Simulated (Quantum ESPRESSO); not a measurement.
# Band extrema and thermoelectric coefficients of MgO2, part 3 of 5

Aim: where do the bands of MgO2 have their extrema, how heavy are electrons and holes, and what Seebeck coefficient follows?

Quantum ESPRESSO 7.5; DFT PBEsol, scalar-relativistic, plane waves, PseudoDojo stringent norm-conserving pseudopotentials.

So far, gap on the ground-state mesh (eV): step 2 (a first look on a coarse mesh) 2.17; step 3 (relaxing the structure) 2.49. The relaxed cell has a = 3.169, c = 10.370 Å (conventional setting).

### 4. Ground state

The self-consistent density of the unstrained cell, on which its band runs build.

The input, scf.in:

```
 &control
    calculation='scf',
    prefix='x',
    outdir='./tmp',
    pseudo_dir='./pseudo',
    tprnfor=.true.,
    tstress=.true.,
 /
 &system
    ibrav=0,
    nat=3,
    ntyp=2,
    ecutwfc=92.0,
    occupations='fixed',
    nbnd=13,
 /
 &electrons
    conv_thr=1.0d-12,
    mixing_beta=0.7,
    electron_maxstep=100,
 /
ATOMIC_SPECIES
 Mg     24.3050  Mg.upf
 O      15.9990  O.upf
CELL_PARAMETERS angstrom
     1.584393517    0.914750024    3.456714107
    -1.584393517    0.914750024    3.456714107
     0.000000000   -1.829500047    3.456714107
ATOMIC_POSITIONS crystal
 Mg     0.000000000   0.000000000   0.000000000
 O      0.429122485   0.429122485   0.429122485
 O      0.570877515   0.570877515   0.570877515
K_POINTS automatic
 9 9 9 0 0 0
```

Run with:

```sh
$ OMP_NUM_THREADS=1 mpirun -n 4 pw.x -nk 4 -in scf.in > scf.out
```

Log:

```text
[banner, memory and clock lines left out]
Program PWSCF v.7.5

     Message from routine setup:
     using ibrav=0 with symmetry is DISCOURAGED, use correct ibrav instead

     G-vector sticks info

     bravais-lattice index     =            0
     lattice parameter (alat)  =       7.3907  a.u.
     unit-cell volume          =     202.8508 (a.u.)^3
     number of atoms/cell      =            3
     number of atomic types    =            2
     number of electrons       =        22.00
     number of Kohn-Sham states=           13
     kinetic-energy cutoff     =      92.0000  Ry
     charge density cutoff     =     368.0000  Ry
     scf convergence threshold =      1.0E-12
     mixing beta               =       0.7000
     number of iterations used =            8  plain     mixing
     Exchange-correlation= PBESOL
                           (   1   4  10   8   0   0   0)

     celldm(1)=   7.390724  celldm(2)=   0.000000  celldm(3)=   0.000000
     celldm(4)=   0.000000  celldm(5)=   0.000000  celldm(6)=   0.000000

     crystal axes: (cart. coord. in units of alat)
               a(1) = (   0.405112   0.233891   0.883843 )
               a(2) = (  -0.405112   0.233891   0.883843 )
               a(3) = (   0.000000  -0.467783   0.883843 )

     reciprocal axes: (cart. coord. in units 2 pi/alat)
               b(1) = (  1.234227  0.712581  0.377141 )
               b(2) = ( -1.234227  0.712581  0.377141 )
               b(3) = (  0.000000 -1.425163  0.377141 )

     PseudoPot. # 1 for Mg read from file:
     ./pseudo/Mg.upf
     Pseudo is Norm-conserving, Zval = 10.0
     Using radial grid of 1510 points,  4 beta functions with:
                l(1) =   0
                l(2) =   0
                l(3) =   1
                l(4) =   1

     PseudoPot. # 2 for O  read from file:
     ./pseudo/O.upf
     Pseudo is Norm-conserving + core correction, Zval =  6.0
     Using radial grid of  936 points,  5 beta functions with:
                l(1) =   0
                l(2) =   0
                l(3) =   1
                l(4) =   1
                l(5) =   2

     atomic species   valence    mass     pseudopotential
     Mg               10.00    24.30500     Mg( 1.00)
     O                 6.00    15.99900     O ( 1.00)

     12 Sym. Ops., with inversion, found

   Cartesian axes

     site n.     atom                  positions (alat units)
         1        Mg     tau(   1) = (   0.0000000   0.0000000   0.0000000  )
         2        O      tau(   2) = (  -0.0000000   0.0000000   1.1378313  )
         3        O      tau(   3) = (  -0.0000000   0.0000000   1.5136990  )

     number of k points=    85
                       cart. coord. in units 2pi/alat
        k(    1) = (   0.0000000   0.0000000   0.0000000), wk =   0.0027435
        k(    2) = (   0.0000000  -0.1583514   0.0419045), wk =   0.0164609
        k(    3) = (   0.0000000  -0.3167028   0.0838090), wk =   0.0164609
        k(    4) = (   0.0000000  -0.4750542   0.1257136), wk =   0.0164609
        k(    5) = (   0.0000000  -0.6334056   0.1676181), wk =   0.0164609
        k(    6) = (  -0.1371363  -0.0791757   0.0838090), wk =   0.0164609
        k(    7) = (  -0.1371363  -0.2375271   0.1257136), wk =   0.0329218
        k(    8) = (  -0.1371363  -0.3958785   0.1676181), wk =   0.0329218
        k(    9) = (  -0.1371363  -0.5542299   0.2095226), wk =   0.0329218
        k(   10) = (  -0.1371363   0.7125813  -0.1257136), wk =   0.0329218
        k(   11) = (  -0.1371363   0.5542299  -0.0838090), wk =   0.0329218
        k(   12) = (  -0.1371363   0.3958785  -0.0419045), wk =   0.0329218
        k(   13) = (  -0.1371363   0.2375271  -0.0000000), wk =   0.0164609
        k(   14) = (  -0.2742727  -0.1583514   0.1676181), wk =   0.0164609
        k(   15) = (  -0.2742727  -0.3167028   0.2095226), wk =   0.0329218
        k(   16) = (  -0.2742727  -0.4750542   0.2514271), wk =   0.0329218
[...]
k(   78) = (   0.0000000   1.1084599   0.0838090), wk =   0.0164609
        k(   79) = (   0.0000000   0.9501085   0.1257136), wk =   0.0164609
        k(   80) = (  -0.1371363  -0.0791757   0.4609498), wk =   0.0164609
        k(   81) = (  -0.1371363   1.1876356   0.1257136), wk =   0.0329218
        k(   82) = (  -0.1371363   1.0292842   0.1676181), wk =   0.0329218
        k(   83) = (   0.9599544   0.5542299  -0.2095226), wk =   0.0164609
        k(   84) = (  -0.0000000  -0.0000000   0.5028543), wk =   0.0054870
        k(   85) = (  -0.0000000   1.2668113   0.1676181), wk =   0.0164609

     Dense  grid:    24141 G-vectors     FFT dimensions: (  45,  45,  45)

     Initial potential from superposition of free atoms

     starting charge      21.9992, renormalised to      22.0000
     Starting wfcs are   13 randomized atomic wfcs

     per-process dynamical memory:    34.0 Mb

     Self-consistent Calculation

     iteration #  1     ecut=    92.00 Ry     beta= 0.70
     Davidson diagonalization with overlap
     ethr =  1.00E-02,  avg # of iterations =  3.7

     total energy              =    -184.56385833 Ry
     estimated scf accuracy    <       0.31652066 Ry

     iteration #  2     ecut=    92.00 Ry     beta= 0.70
     Davidson diagonalization with overlap
     ethr =  1.44E-03,  avg # of iterations =  2.3

     total energy              =    -184.63763935 Ry
     estimated scf accuracy    <       0.09588040 Ry

     iteration #  3     ecut=    92.00 Ry     beta= 0.70
     Davidson diagonalization with overlap
     ethr =  4.36E-04,  avg # of iterations =  2.1

     total energy              =    -184.65801260 Ry
     estimated scf accuracy    <       0.00275847 Ry

     iteration #  4     ecut=    92.00 Ry     beta= 0.70
     Davidson diagonalization with overlap
     ethr =  1.25E-05,  avg # of iterations =  2.6

     total energy              =    -184.65837480 Ry
     estimated scf accuracy    <       0.00018829 Ry

     iteration #  5     ecut=    92.00 Ry     beta= 0.70
     Davidson diagonalization with overlap
     ethr =  8.56E-07,  avg # of iterations =  2.4

     total energy              =    -184.65839640 Ry
     estimated scf accuracy    <       0.00000585 Ry

     iteration #  6     ecut=    92.00 Ry     beta= 0.70
     Davidson diagonalization with overlap
     ethr =  2.66E-08,  avg # of iterations =  2.5

     total energy              =    -184.65839835 Ry
     estimated scf accuracy    <       0.00000064 Ry

     iteration #  7     ecut=    92.00 Ry     beta= 0.70
     Davidson diagonalization with overlap
     ethr =  2.91E-09,  avg # of iterations =  2.0

     total energy              =    -184.65839843 Ry
[...]
k =-0.2743-0.4751 0.2514 (  3023 PWs)   bands (ev):

   -66.3796 -33.3689 -33.3666 -33.3511 -14.3494  -8.2313  -0.0149   1.1476
     2.3899   4.9809   6.0636  10.8335  15.5320

          k =-0.2743 0.7918-0.0838 (  3031 PWs)   bands (ev):

[...]
k =-0.2743 0.6334-0.0419 (  3025 PWs)   bands (ev):

[...]
k =-0.2743 0.4751-0.0000 (  3029 PWs)   bands (ev):

[...]
k =-0.4114-0.2375 0.2514 (  3029 PWs)   bands (ev):

[...]
k =-0.4114-0.3959 0.2933 (  3027 PWs)   bands (ev):

[...]
k =-0.4114 0.8709-0.0419 (  3022 PWs)   bands (ev):

[...]
k =-0.4114 0.7126-0.0000 (  3031 PWs)   bands (ev):

[...]
k =-0.5485-0.3167 0.3352 (  3038 PWs)   bands (ev):

[...]
k =-0.5485 0.9501-0.0000 (  3028 PWs)   bands (ev):

[...]
k =-0.0000-0.0000 0.1257 (  3020 PWs)   bands (ev):

[...]
k =-0.0000-0.1584 0.1676 (  3015 PWs)   bands (ev):

[...]
k =-0.0000-0.3167 0.2095 (  3015 PWs)   bands (ev):

[...]
k =-0.0000-0.4751 0.2514 (  3020 PWs)   bands (ev):

[...]
k =-0.0000 0.7918-0.0838 (  3027 PWs)   bands (ev):

[...]
k =-0.0000 0.6334-0.0419 (  3033 PWs)   bands (ev):

[...]
k =-0.0000 0.4751-0.0000 (  3032 PWs)   bands (ev):

[...]
k =-0.0000 0.3167 0.0419 (  3025 PWs)   bands (ev):

[...]
k =-0.1371-0.0792 0.2095 (  3016 PWs)   bands (ev):

[...]
k =-0.1371-0.2375 0.2514 (  3021 PWs)   bands (ev):

[...]
k =-0.1371 0.8709-0.0419 (  3021 PWs)   bands (ev):

[...]
k =-0.1371 0.7126-0.0000 (  3027 PWs)   bands (ev):

[...]
k =-0.1371 0.5542 0.0419 (  3027 PWs)   bands (ev):

[...]
k =-0.1371 0.3959 0.0838 (  3021 PWs)   bands (ev):

[...]
k =-0.2743 0.9501-0.0000 (  3024 PWs)   bands (ev):

[...]
k =-0.2743 0.7918 0.0419 (  3028 PWs)   bands (ev):

[...]
k =-0.2743 0.6334 0.0838 (  3032 PWs)   bands (ev):

[...]
k =-0.2743 0.4751 0.1257 (  3028 PWs)   bands (ev):

[...]
k =-0.4114 1.0293 0.0419 (  3027 PWs)   bands (ev):

[...]
k =-0.4114 0.8709 0.0838 (  3014 PWs)   bands (ev):

[...]
k =-0.4114 0.7126 0.1257 (  3032 PWs)   bands (ev):

[...]
k =-0.4114 0.5542 0.1676 (  3025 PWs)   bands (ev):

[...]
k = 0.6857 0.3959-0.2933 (  3038 PWs)   bands (ev):

[...]
k = 0.6857 0.2375-0.2514 (  3028 PWs)   bands (ev):

[...]
k = 0.6857 0.0792-0.2095 (  3039 PWs)   bands (ev):

[...]
k = 0.5485 0.3167-0.2095 (  3034 PWs)   bands (ev):

[...]
k = 0.5485 0.1584-0.1676 (  3026 PWs)   bands (ev):

[...]
k = 0.4114 0.2375-0.1257 (  3024 PWs)   bands (ev):

[...]
k =-0.0000-0.0000 0.2514 (  3002 PWs)   bands (ev):

[...]
k =-0.0000-0.1584 0.2933 (  2993 PWs)   bands (ev):

[...]
k =-0.0000-0.3167 0.3352 (  3019 PWs)   bands (ev):

[...]
k =-0.0000 0.9501-0.0000 (  3024 PWs)   bands (ev):

[...]
k =-0.0000 0.7918 0.0419 (  3025 PWs)   bands (ev):

[...]
k =-0.0000 0.6334 0.0838 (  3038 PWs)   bands (ev):

[...]
k =-0.1371-0.0792 0.3352 (  3002 PWs)   bands (ev):

[...]
k =-0.1371-0.2375 0.3771 (  3008 PWs)   bands (ev):

[...]
k =-0.1371 1.0293 0.0419 (  3019 PWs)   bands (ev):

[...]
k =-0.1371 0.8709 0.0838 (  3025 PWs)   bands (ev):

[...]
k =-0.1371 0.7126 0.1257 (  3024 PWs)   bands (ev):

[...]
k =-0.2743-0.1584 0.4190 (  3026 PWs)   bands (ev):

[...]
k =-0.2743 1.1085 0.0838 (  3025 PWs)   bands (ev):

[...]
k =-0.2743 0.9501 0.1257 (  3014 PWs)   bands (ev):

[...]
k =-0.2743 0.7918 0.1676 (  3014 PWs)   bands (ev):

[...]
k = 0.8228 0.4751-0.2514 (  3038 PWs)   bands (ev):

[...]
k = 0.8228 0.3167-0.2095 (  3023 PWs)   bands (ev):

[...]
k = 0.6857 0.3959-0.1676 (  3035 PWs)   bands (ev):

[...]
k = 0.0000 0.0000 0.3771 (  2996 PWs)   bands (ev):

[...]
k = 0.0000-0.1584 0.4190 (  3004 PWs)   bands (ev):

[...]
k = 0.0000 1.1085 0.0838 (  3011 PWs)   bands (ev):

   -66.3808 -33.3722 -33.3545 -33.3417 -14.3375  -9.0298   0.9589   1.9246
     2.6529   5.8488   6.3898   9.9318  13.4209

          k = 0.0000 0.9501 0.1257 (  3024 PWs)   bands (ev):

   -66.3799 -33.3700 -33.3670 -33.3446 -14.2621  -8.7681   0.4491   1.7184
     2.4864   5.0785   6.3288  10.2716  14.5915

          k =-0.1371-0.0792 0.4609 (  3009 PWs)   bands (ev):

   -66.3816 -33.3747 -33.3428 -33.3393 -14.3991  -9.2565   1.2758   2.5344
     2.6481   6.2995   6.7320   9.5117  12.2368

          k =-0.1371 1.1876 0.1257 (  3022 PWs)   bands (ev):

   -66.3811 -33.3732 -33.3505 -33.3414 -14.3304  -9.1747   1.1905   2.1882
     2.5502   5.8827   6.6076   9.7301  12.9757

          k =-0.1371 1.0293 0.1676 (  3017 PWs)   bands (ev):

   -66.3802 -33.3705 -33.3619 -33.3452 -14.2655  -8.9242   0.7631   1.9268
     2.3429   5.2253   6.4512  10.0847  14.2359

          k = 0.9600 0.5542-0.2095 (  3011 PWs)   bands (ev):

   -66.3808 -33.3725 -33.3544 -33.3418 -14.3019  -9.1349   1.1055   2.1092
     2.5181   5.6253   6.6360   9.7972  13.2554

          k =-0.0000-0.0000 0.5029 (  2996 PWs)   bands (ev):

   -66.3819 -33.3759 -33.3382 -33.3382 -14.3928  -9.4204   1.5151   2.7209
     2.7209   6.7287   6.7287   9.2221  11.6838

          k =-0.0000 1.2668 0.1676 (  3016 PWs)   bands (ev):

   -66.3816 -33.3750 -33.3428 -33.3392 -14.3547  -9.3749   1.4801   2.4883
     2.6678   6.4071   6.6907   9.3946  12.1067

     highest occupied, lowest unoccupied level (ev):     6.7320    9.2221

!    total energy              =    -184.65839844 Ry
     estimated scf accuracy    <          1.4E-13 Ry

     The total energy is the sum of the following terms:
     one-electron contribution =     -96.01429388 Ry
     hartree contribution      =      54.75079468 Ry
     xc contribution           =     -32.16069262 Ry
     ewald contribution        =    -111.23420663 Ry

     convergence has been achieved in  10 iterations

     Forces acting on atoms (cartesian axes, Ry/au):

     atom    1 type  1   force =     0.00000000    0.00000000    0.00000000
     atom    2 type  2   force =     0.00000000    0.00000000   -0.00001380
     atom    3 type  2   force =     0.00000000   -0.00000000    0.00001380

     Total force =     0.000020     Total SCF correction =     0.000002

     Computing stress (Cartesian axis) and pressure

          total   stress  (Ry/bohr**3)                   (kbar)     P=       -0.05
  -0.00000049   0.00000000   0.00000000           -0.07        0.00        0.00
   0.00000000  -0.00000049   0.00000000            0.00       -0.07        0.00
  -0.00000000   0.00000000  -0.00000014           -0.00        0.00       -0.02

     XML data file, charge density, pseudopotentials, collected wavefunctions
```

It took 16 s on 4 MPI ranks of Arm Neoverse V2, shared host; peak memory 0.08 GiB.

At this level the gap is 2.49 eV on the k-mesh of the self-consistent run, which can miss the band edges.

(Continued in part 4 of 5.)

[Launcher and loader lines and one remark on files are left out of these logs.]

[Logs are printed without paths, hosts, clocks, repeated set-up lines and the standing remarks that a program may print on its own settings, such as how far it seeks lower states.]

[Hosts, paths, dates, database ids (printed as entryN), source tags and the programs' standing remarks are cut or masked in the printed files.]
